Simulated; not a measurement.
# Magnetic state of CsFe2As2 from several starts

Aim: find out whether CsFe2As2 carries moments, and which collinear order costs least.

Main program and level: unnamed code; PBEsol; plane-wave spin-polarised DFT, collinear, PAW, self-consistent single point; PAW set soft_1.

In doubt: couplings from runs with rigid moments are approximate, which bears on exchange couplings and what follows from them.

### 1. Starting point

Symmetry: I4/mmm, No. 139, tetragonal system. The conventional cell has a = 3.672 Å, b = 3.672 Å, c = 16.013 Å, α = 90.00°, β = 90.00°, γ = 90.00°. Nearest to Cs lie 8 As at 3.60 Å and 4 Cs at 3.67 Å. Nearest to Fe lie 4 As at 2.38 Å and 4 Fe at 2.60 Å. Nearest to As lie 4 Fe at 2.38 Å and 4 Cs at 3.60 Å. Farther neighbours are not listed.

### 2. Order 1, typed as ferro ++

The first start has every moment pointing the same way.

input.yaml reads:

```yaml
crystal:
  lattice:
    - [-1.8358357573, 1.8358357573, 8.0064421533]
    - [1.8358357573, -1.8358357573, 8.0064421533]
    - [1.8358357573, 1.8358357573, -8.0064421533]
  atoms:
    - { symbol: Cs, position: [0.0, 0.0, 0.0] }
    - { symbol: Fe, position: [0.75, 0.25, 0.5], spin: 2.8 }
    - { symbol: Fe, position: [0.25, 0.75, 0.5], spin: 2.8 }
    - { symbol: As, position: [0.65563212, 0.65563212, 0.0] }
    - { symbol: As, position: [0.34436788, 0.34436788, 0.0] }
magnetization:
  spin_polarized: true
kpoints:
  mp_grid: { grid: [16, 16, 16] }
hamiltonian:
  xc: pbesol
  pseudopotentials: { kind: paw, paw: { folder: soft_1 }, xc_functional: pbe }
scf:
  occupations: { method: fermi_dirac, width: 0.1 }
  lower_state_search: "off"
checkpoint:
  write: ground.run
  compress: false
  write_wavefunctions: false
  write_every: 100000
```

Command:

```sh
$ dft run input.yaml --threads 4 --pin off --max-ram 8192MiB --backend cpu --events-out ev --progress --plain --runs-dir out
```

Numbers of over 12 decimals in the logs are rounded to 6 here.

The program printed:

```text
basis.fft_grid_basis auto: the FFT boxes are laid along the combinations [[1, 0, 1], [0, 1, 1], [0, 0, 1]] of the cell's own vectors, 3.672, 3.672 and 8.417 Å long. The dense box has 25×25×60 points. Along the cell's own vectors, as sized, it would have 60×60×60, 5.76 times as many. Of the 16 symmetry operations that the crystal satisfies within crystal.symmetry.tolerance (time reversal apart; of a slab, those that k [...]
Engine: dft, aarch64-unknown-linux-gnu
Pseudopotentials: kind: paw
Pseudopotential: Cs, paw, valence charge 9, recommended cutoff 420 eV (normal), soft_1/Cs.paw
Pseudopotential: Fe, paw, valence charge 16, recommended cutoff 420 eV (normal), soft_1/Fe.paw
Pseudopotential: As, paw, valence charge 15, recommended cutoff 420 eV (normal), soft_1/As.paw
Functional definition: PBEsol
  exchange = pbesol_x
  correlation = pbesol_c
Crystal: 5 atoms, lattice volume = 107.936 Å³
Basis set: ecut = 420 eV, 2127 PW (Γ), FFT grids on a1+a3, a2+a3, a3
Bands: 46, of which v1, the nominal top of the filled ones, is band 36 counted from 1 (35 counted from 0)
Symmetry: 16 space group operations
Space group: I4/mmm (ITA 139), of the structure as read, at distance tolerance 4.8e-5 Å
Magnetic group: BNS 139.531 (UNI 1191), of the structure as read, at distance tolerance 4.8e-5 Å
k-points: 349 of 4096
Non-local potential: Cs, projectors of the file, l = 0: 3, l = 1: 2, l = 2: 2, l = 3: 2
Non-local potential: Fe, projectors of the file, l = 0: 3, l = 1: 2, l = 2: 3, l = 3: 1
Non-local potential: As, projectors of the file, l = 0: 2, l = 1: 2, l = 2: 3, l = 3: 1
PAW form: soft (Blöchl's): semilocal exchange-correlation on the pseudo side does not see the compensation charge
PAW frozen core: Cs, regenerated for the run's functional, and the local potential with it (the file was generated under x = pbe(κ = 0.804, μ = 0.219515), c = pbe(β = 0.066725))
PAW frozen core: Fe, regenerated for the run's functional, and the local potential with it (the file was generated under x = pbe(κ = 0.804, μ = 0.219515), c = pbe(β = 0.066725))
PAW frozen core: As, regenerated for the run's functional, and the local potential with it (the file was generated under x = pbe(κ = 0.804, μ = 0.219515), c = pbe(β = 0.066725))
PAW one-centre angular grid: Cs, 194 points (default); XC on 64 Gauss nodes
PAW one-centre angular grid: Fe, 590 points (default); XC on 64 Gauss nodes
PAW one-centre angular grid: As, 590 points (default); XC on 64 Gauss nodes
Initial density: superposition of atomic densities (chi_scale 0.1, normalization cell, long waves kept (reshape's long-wave potential 0.15 eV rms))
Starting moments: Σ|m| = 5.6 μB on 2 of 5 sites
Initial wavefunctions: pseudopotential atomic-orbital guess
Functional: x = pbesol(κ = 0.804, μ = 0.123457), c = pbesol(β = 0.046)
SCF iter   1: F=—  HF=-24111.811195 eV  |F-HF|=—  |Δ(HF+E_count)|=         —  Δρ=7.33e-2 (↑3.44e-2 ↓7.33e-2)  dr2=6.51e0  dr2_m=2.29e0  M=3.043 μB ∫|m|=3.931 μB  β_m=0.30  ethr=3.10e-3  ⟨swp⟩=7.3  Hψ=124779  notcnv=0  defer=38
preconditioner: auto → Kerker (q_TF=auto, 2.544 Å⁻¹)  [metal: Δε(μ)=0.003 eV  Ē_g=8.090 eV  σ=0.100 eV  W_gap=0.01  n_scr=34 (ndim 8)  ℏωp=20.5 eV  f_vac=0.003  D(μ)=5.24/eV (n_scr^D=50)]
spin=Collinear: Kerker preconditioning applied to the charge; magnetization (m = ρ↑ − ρ↓) channel mixes plain (no charge-response kernel on spin).
SCF iter   2: F=—  HF=-24111.456710 eV  |F-HF|=—  |Δ(HF+E_count)|=   3.54e-1  Δρ=4.94e-2 (↑4.94e-2 ↓1.96e-2)  dr2=2.94e0  dr2_m=8.23e-1  M=3.493 μB ∫|m|=4.135 μB  β_m=0.30  ethr=3.10e-3  ⟨swp⟩=2.9  Hψ=53373  notcnv=0  defer=885
SCF iter   3: F=—  HF=-24111.307640 eV  |F-HF|=—  |Δ(HF+E_count)|=   1.49e-1  Δρ=3.30e-2 (↑2.98e-2 ↓3.30e-2)  dr2=1.23e0  dr2_m=8.18e-1  M=3.011 μB ∫|m|=3.840 μB  β_m=0.30  ethr=3.10e-3  ⟨swp⟩=2.3  Hψ=42827  notcnv=0  defer=873
SCF iter   4: F=—  HF=-24111.018597 eV  |F-HF|=—  |Δ(HF+E_count)|=   2.89e-1  Δρ=2.18e-2 (↑2.18e-2 ↓1.81e-2)  dr2=2.34e-1  dr2_m=3.82e-1  M=3.073 μB ∫|m|=3.835 μB  β_m=0.30  ethr=1.74e-3  ⟨swp⟩=3.1  Hψ=59145  notcnv=0  defer=787
SCF iter   5: F=—  HF=-24111.054209 eV  |F-HF|=—  |Δ(HF+E_count)|=   3.56e-2  Δρ=1.95e-2 (↑1.95e-2 ↓1.69e-2)  dr2=1.47e-1  dr2_m=3.22e-1  M=2.903 μB ∫|m|=3.703 μB  β_m=0.30  ethr=3.29e-4  ⟨swp⟩=1.0  Hψ=32318  notcnv=0  defer=783
SCF iter   6: F=—  HF=-24111.078020 eV  |F-HF|=—  |Δ(HF+E_count)|=   2.38e-2  Δρ=1.79e-2 (↑1.79e-2 ↓1.71e-2)  dr2=1.49e-2  dr2_m=3.01e-1  M=2.707 μB ∫|m|=3.554 μB  β_m=0.30  ethr=2.07e-4  ⟨swp⟩=2.3  Hψ=57260  notcnv=0  defer=784
SCF iter   7: F=—  HF=-24111.103221 eV  |F-HF|=—  |Δ(HF+E_count)|=   2.52e-2  Δρ=1.81e-2 (↑1.46e-2 ↓1.81e-2)  dr2=2.68e-2  dr2_m=2.61e-1  M=2.541 μB ∫|m|=3.423 μB  β_m=0.30  ethr=2.10e-5  ⟨swp⟩=2.0  Hψ=46302  notcnv=0  defer=790
SCF iter   8: F=—  HF=-24111.127166 eV  |F-HF|=—  |Δ(HF+E_count)|=   2.39e-2  Δρ=1.43e-2 (↑1.34e-2 ↓1.43e-2)  dr2=6.68e-3  dr2_m=1.89e-1  M=2.465 μB ∫|m|=3.337 μB  β_m=0.30  ethr=2.10e-5  ⟨swp⟩=2.0  Hψ=57371  notcnv=0  defer=789
SCF iter   9: F=—  HF=-24111.141144 eV  |F-HF|=—  |Δ(HF+E_count)|=   1.40e-2  Δρ=1.25e-2 (↑1.12e-2 ↓1.25e-2)  dr2=6.74e-3  dr2_m=1.39e-1  M=2.394 μB ∫|m|=3.258 μB  β_m=0.30  ethr=9.41e-6  ⟨swp⟩=2.0  Hψ=49991  notcnv=0  defer=789
SCF iter  10: F=—  HF=-24111.153597 eV  |F-HF|=—  |Δ(HF+E_count)|=   1.25e-2  Δρ=1.03e-2 (↑9.75e-3 ↓1.03e-2)  dr2=2.68e-3  dr2_m=9.95e-2  M=2.343 μB ∫|m|=3.192 μB  β_m=0.30  ethr=9.41e-6  ⟨swp⟩=1.5  Hψ=34189  notcnv=0  defer=779
[...]
spin-set hold released at iteration 12 (site moments contracting): the magnetisation degrees of freedom join the quasi-Newton model from the next iteration; the mixer history was flushed
[...]
SCF iter  19: F=—  HF=-24111.187366 eV  |F-HF|=—  |Δ(HF+E_count)|=   1.20e-5  Δρ=1.12e-4 (↑9.95e-5 ↓1.12e-4)  dr2=6.88e-5  dr2_m=1.83e-7  M=1.996 μB ∫|m|=2.694 μB  β_m=0.74  ethr=2.38e-7  ⟨swp⟩=1.0  Hψ=31209  notcnv=0  defer=806
SCF iter  20: F=—  HF=-24111.187364 eV  |F-HF|=—  |Δ(HF+E_count)|=   2.32e-6  Δρ=3.49e-5 (↑2.55e-5 ↓3.49e-5)  dr2=4.42e-6  dr2_m=8.40e-8  M=1.999 μB ∫|m|=2.697 μB  β_m=0.87  ethr=9.68e-8  ⟨swp⟩=1.5  Hψ=33090  notcnv=0  defer=816
SCF iter  21: F=—  HF=-24111.187364 eV  |F-HF|=—  |Δ(HF+E_count)|=   1.50e-7  Δρ=2.50e-5 (↑1.65e-5 ↓2.50e-5)  dr2=2.32e-6  dr2_m=2.97e-8  M=1.999 μB ∫|m|=2.697 μB  β_m=0.80  ethr=6.22e-9  ⟨swp⟩=2.1  Hψ=48911  notcnv=0  defer=816
iter 22 met the thresholds in force, and the SCF goes on: an eigenvalue changes by 1.04 meV, over its tolerance of 0.50 meV (output.eigenvalues, Limitations)
SCF iter  22: F=-24111.187364 eV  HF=-24111.187364 eV  |F-HF|=8.58e-8  |Δ(HF+E_count)|=   2.21e-7  Δρ=4.99e-6 (↑4.99e-6 ↓4.22e-6)  dr2=7.96e-8  dr2_m=4.51e-9  M=1.999 μB ∫|m|=2.697 μB  β_m=0.71  ethr=1.41e-10  ⟨swp⟩=2.0  Hψ=93185  notcnv=0
iter 23 met the thresholds in force, and the SCF goes on: an eigenvalue changes by 1.16 meV, over its tolerance of 0.50 meV (output.eigenvalues, Limitations)
SCF iter  23: F=-24111.187364 eV  HF=-24111.187364 eV  |F-HF|=5.10e-8  |Δ(HF+E_count)|=   2.29e-8  Δρ=5.26e-6 (↑2.46e-6 ↓5.26e-6)  dr2=6.79e-8  dr2_m=2.69e-9  M=1.999 μB ∫|m|=2.697 μB  β_m=1.00  ethr=1.12e-10  ⟨swp⟩=1.0  Hψ=85481  notcnv=0
Mixer restart at iter 23: flushing history
SCF iter  24: F=-24111.187357 eV  HF=-24111.187364 eV  |F-HF|=7.00e-6  |Δ(HF+E_count)|=   5.45e-7  Δρ=4.16e-5 (↑2.51e-5 ↓4.16e-5)  dr2=7.08e-6  dr2_m=7.89e-8  M=1.999 μB ∫|m|=2.697 μB  β_m=1.00  ethr=9.57e-11  ⟨swp⟩=2.9  Hψ=59075  notcnv=0  defer=832  κ⁻¹=1.0e0(r=1)
SCF iter  25: F=-24111.187364 eV  HF=-24111.187364 eV  |F-HF|=1.64e-8  |Δ(HF+E_count)|=   5.45e-7  Δρ=1.97e-6 (↑8.16e-7 ↓1.97e-6)  dr2=2.06e-8  dr2_m=1.24e-9  M=1.999 μB ∫|m|=2.697 μB  ethr=9.57e-11  ⟨swp⟩=1.0  Hψ=93669  notcnv=0
SCF 1 converged in 25 iterations: F = -24111.187364 eV  dr2 = 2.06e-8
  greatest PAW one-centre occupation: 1.000 electrons in one spin orbital (limit 2), on the Fe atom at site 2 (counted from 0), in its partial waves of l = 1
SCF converged after 25 iterations
an eigenvalue changed by more than its tolerance at an iteration that met the thresholds in force, so the SCF went on 2 times, its first undamped step at iteration 23: the last check found none over its tolerance
Magnetization: 1.9985 μB (36.4993 up, 34.5007 down)
Absolute magnetization: 2.6947 μB (∫|ρ↑−ρ↓|, with the PAW one-centre terms)
Spin contamination: 0.0994 ħ² per cell (⟨S²⟩ above its minimum at these occupations)
Per-site moments (μB) at R_I (Å): [(-0.013715, 1.484498), (1.135409, 0.980824), (1.135409, 0.980824), (-0.077206, 0.980824), (-0.077206, 0.980824)]
Free energy (F): -24111.187364 eV
Harris-Foulkes:  -24111.187364 eV  (|F-HF|=1.64e-8)
Internal energy: -24111.063583 eV  (E = F + TS)
E sigma→0 (E₀):  -24111.125473 eV
Entropy (-TS):   -0.123781 eV (-24.756 meV/atom)
Fermi energy:    10.732339 eV
--- Per-component energies (eV) ---
  E_band       = -1125.115726
  E_kinetic    = 1005.451242
  E_local      = -14972.702027  (includes V_loc(G=0)·N_el)
  E_nonlocal   = -177.076828
  E_hartree    = 7237.185900
  E_xc         = -539.272155
  E_vxc        = -570.461396  (∫ρ·V_xc dr)
  E_paw        = -11621.365729  (= ΣΔE_a)
  E_vpaw       = -884.679538  (= ΣTr[D̂ρ^β])
  E_aug_tail   = -0.002058  (compensation charges beyond the density's cutoff)
  E_ewald      = -5045.717355
  E_core_change = 2.435428  (= ΣΔE_core)
  E_smearing   = -0.123781  (= −TS)
  E_closure    = 0.000000  (closes the sum)
  Σ components = -24111.187364   (vs F -24111.187364, Δ=0.00e0)
```

Run time: 2 min. Hardware: 4 threads of Arm Neoverse V1, shared host; peak memory 2 GiB.

Site moment by atom:

```csv
atom,site moment (μB)
Cs1,-0.01
Fe2,1.14
Fe3,1.14
As4,-0.08
As5,-0.08
```

The run ends ferromagnetic, with moments up to 1.14 μB.

### 3. Start 2: antiferro +−

Opposed moments come next; the k mesh has the same density, so that energies compare.

input.yaml, as its differences from that of step 2:

```diff
@@ -8,3 +8,3 @@
     - { symbol: Fe, position: [0.75, 0.25, 0.5], spin: 2.8 }
-    - { symbol: Fe, position: [0.25, 0.75, 0.5], spin: 2.8 }
+    - { symbol: Fe, position: [0.25, 0.75, 0.5], spin: -2.8 }
     - { symbol: As, position: [0.65563212, 0.65563212, 0.0] }
```

The program printed:

```text
[...]
Crystal: 5 atoms, lattice volume = 107.936 Å³
Basis set: ecut = 420 eV, 2127 PW (Γ), FFT grids on a1+a3, a2+a3, a3
Bands: 46, of which v1, the nominal top of the filled ones, is band 36 counted from 1 (35 counted from 0)
Symmetry: 8 space group operations
[...]
k-points: 349 of 4096 (time reversal used)
[...]
Starting moments: Σ|m| = 5.6 μB on 2 of 5 sites
Starting magnetic order: antiferromagnet; an inversion exchanges its spin sublattices: spin-degenerate at every k-point
[...]
SCF iter   1: F=—  HF=-24112.072889 eV  |F-HF|=—  |Δ(HF+E_count)|=         —  Δρ=5.17e-2 (↑5.17e-2 ↓5.17e-2)  dr2=7.10e0  dr2_m=1.62e0  M=0.000 μB ∫|m|=4.051 μB  β_m=0.30  ethr=3.10e-3  ⟨swp⟩=7.0  Hψ=125103  notcnv=0  defer=245
[...]
SCF iter  32: F=-24111.114237 eV  HF=-24111.114237 eV  |F-HF|=2.78e-8  |Δ(HF+E_count)|=   3.18e-8  Δρ=2.22e-6 (↑2.22e-6 ↓2.04e-6)  dr2=3.42e-8  dr2_m=1.67e-9  M=0.003 μB ∫|m|=3.567 μB  ethr=1.41e-10  ⟨swp⟩=1.3  Hψ=72631  notcnv=0
SCF 1 converged in 32 iterations: F = -24111.114237 eV  dr2 = 3.42e-8
[...]
SCF converged after 32 iterations
Magnetization: 0.0026 μB (35.5013 up, 35.4987 down)
Absolute magnetization: 3.5702 μB (∫|ρ↑−ρ↓|, with the PAW one-centre terms)
[...]
Per-site moments (μB) at R_I (Å): [(-8.932218706219205e-6, 1.484498), (1.586158, 0.980824), (-1.583474, 0.980824), (-4.6360576439722124e-5, 0.980824), (-4.636057644000963e-5, 0.980824)]
Free energy (F): -24111.114237 eV
[...]
Internal energy: -24110.929426 eV  (E = F + TS)
E sigma→0 (E₀):  -24111.021832 eV
Entropy (-TS):   -0.184811 eV (-36.962 meV/atom)
Fermi energy:    10.656609 eV
[...]
```

Wall time 3.6 min (4 threads); peak memory 2.2 GiB; 14 min of CPU time.

Site moment by atom:

```csv
atom,site moment (μB)
Cs1,0.00
Fe2,1.59
Fe3,-1.58
As4,0.00
As5,0.00
```

The run ends antiferromagnetic, with moments up to 1.59 μB, 14.6 meV an atom above the first run in free energy.

### 4. Order 3, typed as antiferro q=(0,0,1/2) +−+−

Wavevectors q are in fractions of the reciprocal vectors of the first cell as typed.

This order needs a doubled cell of 10 atoms.

input.yaml, the sections that differ from step 3:

```yaml
crystal:
  lattice:
    - [-1.8358357573, 1.8358357573, 8.0064421533]
    - [1.8358357573, -1.8358357573, 8.0064421533]
    - [3.6716715146, 3.6716715146, -16.0128843066]
  atoms:
    - { symbol: Cs, position: [0.0, 0.0, 0.0] }
    - { symbol: Cs, position: [0.0, 0.0, 0.5] }
    - { symbol: Fe, position: [0.75, 0.25, 0.25], spin: 2.8 }
    - { symbol: Fe, position: [0.75, 0.25, 0.75], spin: -2.8 }
    - { symbol: Fe, position: [0.25, 0.75, 0.25], spin: 2.8 }
    - { symbol: Fe, position: [0.25, 0.75, 0.75], spin: -2.8 }
    - { symbol: As, position: [0.65563212, 0.65563212, 0.0] }
    - { symbol: As, position: [0.65563212, 0.65563212, 0.5] }
    - { symbol: As, position: [0.34436788, 0.34436788, 0.0] }
    - { symbol: As, position: [0.34436788, 0.34436788, 0.5] }
kpoints:
  mp_grid: { grid: [16, 16, 8] }
# magnetization, hamiltonian, scf, checkpoint: as in step 3
```

The program printed:

```text
[...]
Crystal: 10 atoms, lattice volume = 215.872 Å³
Basis set: ecut = 420 eV, 4239 PW (Γ), FFT grids on a1+a2+a3, a2, −a1+a2
Bands: 92, of which v1, the nominal top of the filled ones, is band 71 counted from 1 (70 counted from 0)
[... 1 set-up line as in the run before ...]
[...]
k-points: 333 of 2048
[...]
Starting moments: Σ|m| = 11.2 μB on 4 of 10 sites
[...]
Free energy (F): -48222.289718 eV
[...]
Internal energy: -48221.986397 eV  (E = F + TS)
E sigma→0 (E₀):  -48222.138058 eV
Entropy (-TS):   -0.303321 eV (-30.332 meV/atom)
Fermi energy:    10.561550 eV
[...]
[key lines of the parts left out:]
SCF converged after 28 iterations
Magnetization: 0.0000 μB (71.0000 up, 71.0000 down)
```

The job ended after 5.5 min (4 threads; peak memory 6 GiB).

Site moment by atom:

```csv
atom,site moment (μB)
Cs1,0.00
Cs2,0.00
Fe3,1.32
Fe4,-1.32
Fe5,1.32
Fe6,-1.32
As7,0.00
As8,0.00
As9,0.00
As10,0.00
```

The run ends antiferromagnetic, with moments up to 1.32 μB, 8.50 meV an atom above the first run in free energy.

### 5. Order 4, typed as antiferro q=(0,1/2,0) +−+−

The cell is doubled to 10 atoms to hold this order.

This run holds the same structure in another cell (b 8.417 → 16.834 Å, c 16.834 → 8.417 Å).

input.yaml, the sections that differ from step 4:

```yaml
crystal:
  lattice:
    - [-1.8358357573, 1.8358357573, 8.0064421533]
    - [3.6716715146, -3.6716715146, 16.0128843066]
    - [1.8358357573, 1.8358357573, -8.0064421533]
  atoms:
    - { symbol: Cs, position: [0.0, 0.0, 0.0] }
    - { symbol: Cs, position: [0.0, 0.5, 0.0] }
    - { symbol: Fe, position: [0.75, 0.125, 0.5], spin: 2.8 }
    - { symbol: Fe, position: [0.75, 0.625, 0.5], spin: -2.8 }
    - { symbol: Fe, position: [0.25, 0.375, 0.5], spin: 2.8 }
    - { symbol: Fe, position: [0.25, 0.875, 0.5], spin: -2.8 }
    - { symbol: As, position: [0.65563212, 0.32781606, 0.0] }
    - { symbol: As, position: [0.65563212, 0.82781606, 0.0] }
    - { symbol: As, position: [0.34436788, 0.17218394, 0.0] }
    - { symbol: As, position: [0.34436788, 0.67218394, 0.0] }
kpoints:
  mp_grid: { grid: [16, 8, 16] }
# magnetization, hamiltonian, scf, checkpoint: as in step 4
```

The program printed:

```text
basis.fft_grid_basis auto: the FFT boxes are laid along the combinations [[1, 0, 1], [0, 1, 2], [0, 0, 1]] of the cell's own vectors, 3.672, 7.343 and 8.417 Å long. The dense box has 25×50×60 points. Along the cell's own vectors, as sized, it would have 60×120×60, 5.76 times as many. Of the 4 symmetry operations that the crystal satisfies within crystal.symmetry.tolerance (time reversal apart; of a slab, those that k [...]
[... 2 set-up lines as in the run before ...]
[...]
SCF iter  20: F=—  HF=-48222.413812 eV  |F-HF|=—  |Δ(HF+E_count)|=   1.74e-5  Δρ=5.50e-5 (↑5.50e-5 ↓5.50e-5)  dr2=8.42e-5  dr2_m=6.53e-7  M=0.000 μB ∫|m|=7.131 μB  β_m=0.77  ethr=8.38e-8  ⟨swp⟩=2.0  Hψ=92035  notcnv=0  defer=1
SCF iter  21: F=—  HF=-48222.413806 eV  |F-HF|=—  |Δ(HF+E_count)|=   6.15e-6  Δρ=6.92e-5 (↑6.92e-5 ↓6.92e-5)  dr2=5.90e-5  dr2_m=1.76e-7  M=0.000 μB ∫|m|=7.135 μB  β_m=0.70  ethr=5.93e-8  ⟨swp⟩=2.5  Hψ=92383  notcnv=0  defer=1
Error: SIGTERM received: cancelled by the caller after 21 completed SCF iterations
```

It took 6.4 min on 4 threads; peak memory 7.5 GiB.

Residual by cycle:

cycle, log10 residual and a bar from the least value:
```
        1        1.1 ##############################
        3        0.3 ##########################
        5       -0.6 #####################
        6       -1.4 ################
        8       -2.6 #########
       10       -3.3 #####
       12       -3.3 #####
       14       -3.2 ######
       16       -2.1 ############
       17       -2.8 ########
       19       -3.8 ###
       21       -4.2
```

The run was cut off at its time limit.

After 21 cycles the residual stands at 5.9e-5.

The program's message: “Error: SIGTERM received: cancelled by the caller after 21 completed SCF iterations”

### 6. Energies of the orders

Lowest of the starts tried; no proof of the ground state. Ranking, by row:

```csv
typed order,final state,order kept,energy over the lowest (meV an atom),energy (meV a magnetic atom),largest moment (μB),net moment (μB a cell),atoms
ferro ++,ferromagnetic,yes,0,0,1.135,1.999,5
"antiferro q=(0,0,1/2) +-+-",antiferromagnetic,yes,8.501,21.25,1.319,0,10
antiferro +-,antiferromagnetic,yes,14.62,36.56,1.586,0.003,5
```

### 7. Against a Heisenberg model

Couplings from a run on the lowest state (rigid moments), the nearest shells, then any above a tenth of the largest J:

```csv
pair,distance (Å),mean J (meV),range within the shell (meV)
Fe–Fe,2.60,3.07,0
Fe–Fe,3.67,-0.239,0
Fe–Fe,5.19,0.496,0
Fe–Fe,5.81,0.0575,0
Fe–Fe,7.34,-0.389,0
Fe–Fe,7.79,-0.109,0
Fe–Fe,8.01,-0.0218,0
Fe–Fe,8.21,-0.267,0
```

With E = −Σ J e·e over ordered pairs, summed pair by pair out to 11.47 Å, the orders cost (meV a magnetic atom):

```csv
typed order,self-consistent,from the couplings
ferro ++,0.0,0.0
"antiferro q=(0,0,1/2) +-+-",21.3,7.1
antiferro +-,36.6,25.0
```

### 8. Outcome

```
lowest of the finished runs       : ferromagnetic (typed ferro ++)
largest site moment in that state : 1.14 μB
net moment a cell in that state   : 2 μB
next state                        : antiferromagnetic, 21.3 meV a magnetic atom higher
```

Of the runs that finished, the ferromagnetic state from the start «ferro ++» lies lowest, with moments up to 1.14 μB, 21 meV a magnetic atom below the next, an antiferromagnetic state. A coupling run on the lowest state with moments reads a negative rotation (-0.68 meV a cell at q = (-0.50, -0.50, -0.50) of its cell, a point of a coarse mesh), so another order, collinear or not, may lie lower; for orders in the ranking the self-consistent energies outweigh this reading. The couplings rank the orders as the self-consistent runs do; the largest miss is 14.1 meV, on an order at 21.3 meV. Not in the ranking, since the run did not finish: «antiferro q=(0,1/2,0) +−+−». When it was cut, «antiferro q=(0,1/2,0) +−+−» had a Harris–Foulkes energy 3.9 meV an atom below the lowest ranked state, so the ranking may miss the ground state. These are free energies at a smearing of 0.1 eV; extrapolated to zero width the step to the next state is 28.2 meV a magnetic atom.

What this leaves open: Only free energies at a smearing of 0.1 eV are compared; with states at the Fermi level the differences shift at zero width. Only 3 distinct end states were reached, which is no proof of the ground state: further patterns and wavevectors are not in the ranking. The cell is a computed entry of a database, at its computed volume; whether it is the phase that this substance takes at low temperature was not checked, so the results belong to this structure alone. The program's own search for lower states was off in the run that this rests on.

[Logs and program files are shortened in this print: banners, set-up blocks, solver, clock and traceback lines can be left out without a mark of their own.]

[Logs are printed without paths, hosts, clocks, repeated set-up lines and the standing remarks that a program may print on its own settings, such as how far it seeks lower states.]

[Hosts, paths, dates, database ids (printed as entryN), source tags and the programs' standing remarks are cut or masked in the printed files.]

[Where a cell is said to come from a database of computed structures, the database is the Materials Project.]
